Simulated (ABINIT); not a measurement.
RbH (Fm-3m), treated twice.

The database entry behind the starting cell differs from later determinations by our own check (0.1 to 0.3 % short, probably kX units), so it need not match the best structure at ambient conditions.

```cif
data_structure
_symmetry_space_group_name_H-M 'P 1'
_symmetry_Int_Tables_number 1
_cell_length_a 4.2688
_cell_length_b 4.2688
_cell_length_c 4.2688
_cell_angle_alpha 60.000
_cell_angle_beta 60.000
_cell_angle_gamma 60.000
_cell_volume 55.01
loop_
_atom_site_label
_atom_site_type_symbol
_atom_site_fract_x
_atom_site_fract_y
_atom_site_fract_z
_atom_site_occupancy
Rb1 Rb 0.00000 0.00000 0.00000 1
H2 H 0.50000 0.50000 0.50000 1
```

The cell and positions come from the Crystallography Open Database and are kept as given unless a step says otherwise.

The first (ABINIT, G0W0 on LDA, norm-conserving files, 4×4×4 mesh, 36 bands, screening to 87.1 eV, Godby-Needs plasmon pole) moved the gap on the mesh from 2.54 eV to 4.94 eV.

What gap does the second give (ABINIT, QSGW on LDA, norm-conserving files, 4×4×4 mesh, 36 bands, screening to 87.1 eV, Godby-Needs plasmon pole, carried to self-consistency)?

6.21 eV, that is +1.27 eV from the first. Updating levels and orbitals weakens the screening, and without vertex terms the gap overshoots.

In the updated screening the q = 0 part is built from Kohn-Sham bands under a rigid shift, the other q from the quasiparticle levels.

The many-body steps are scalar-relativistic: spin-orbit coupling is not in them.

Wall times in the study that this comes from, which may hold more runs than are used here (ABINIT, LDA, RbH, 2 atoms, cutoff 31 Ha), all on 4 MPI ranks of Intel Xeon Platinum 8488C (Sapphire Rapids), shared host:

| run | k-mesh | bands | screening cutoff | frequencies | runs | wall time |
| --- | --- | --- | --- | --- | --- | --- |
| SCF | 6×6×6 | – | – | – | 1 | 5.2 s |
| states at fixed density | 4×4×4 | 40 | – | – | 1 | 5.9 s |
| screening | 4×4×4 | 36 | 3.2 Ha | plasmon pole | 1 | 4.4 s |
| G0W0 self-energy | 4×4×4 | 36 | 3.2 Ha | plasmon pole | 1 | 3.5 s |
| QSGW self-energy, one cycle | 4×4×4 | 36 | 3.2 Ha | plasmon pole | 9 | 32 to 34 s each |
| screening, one cycle | 4×4×4 | 36 | 3.2 Ha | plasmon pole | 16 | 2.2 to 4.6 s each |

Each time is that of one step. Some steps read the files of earlier runs, which need not all be listed here.

[Paths, hosts, dates, memory and timing lines, banners, echoed tables and standing remarks are left out of the program output.]

[Logs are printed without paths, hosts, clocks, repeated set-up lines and the standing remarks that a program may print on its own settings, such as how far it seeks lower states.]

[Runs of the session that timed out or met a known fault of the program may be left out.]

[Hosts, paths, dates, database ids (printed as entryN), source tags and the programs' standing remarks are cut or masked in the printed files.]

[G0W0 gaps are taken among the corrected bands and points alone; a level outside them can change the order at an edge.]

[Where the unnamed code stands beside ABINIT at settings called matched, ABINIT's density can come from a denser mesh and the files from another edition; pairs whose starting gaps differed by over 0.03 eV were left out, so agreement reads better than it is.]
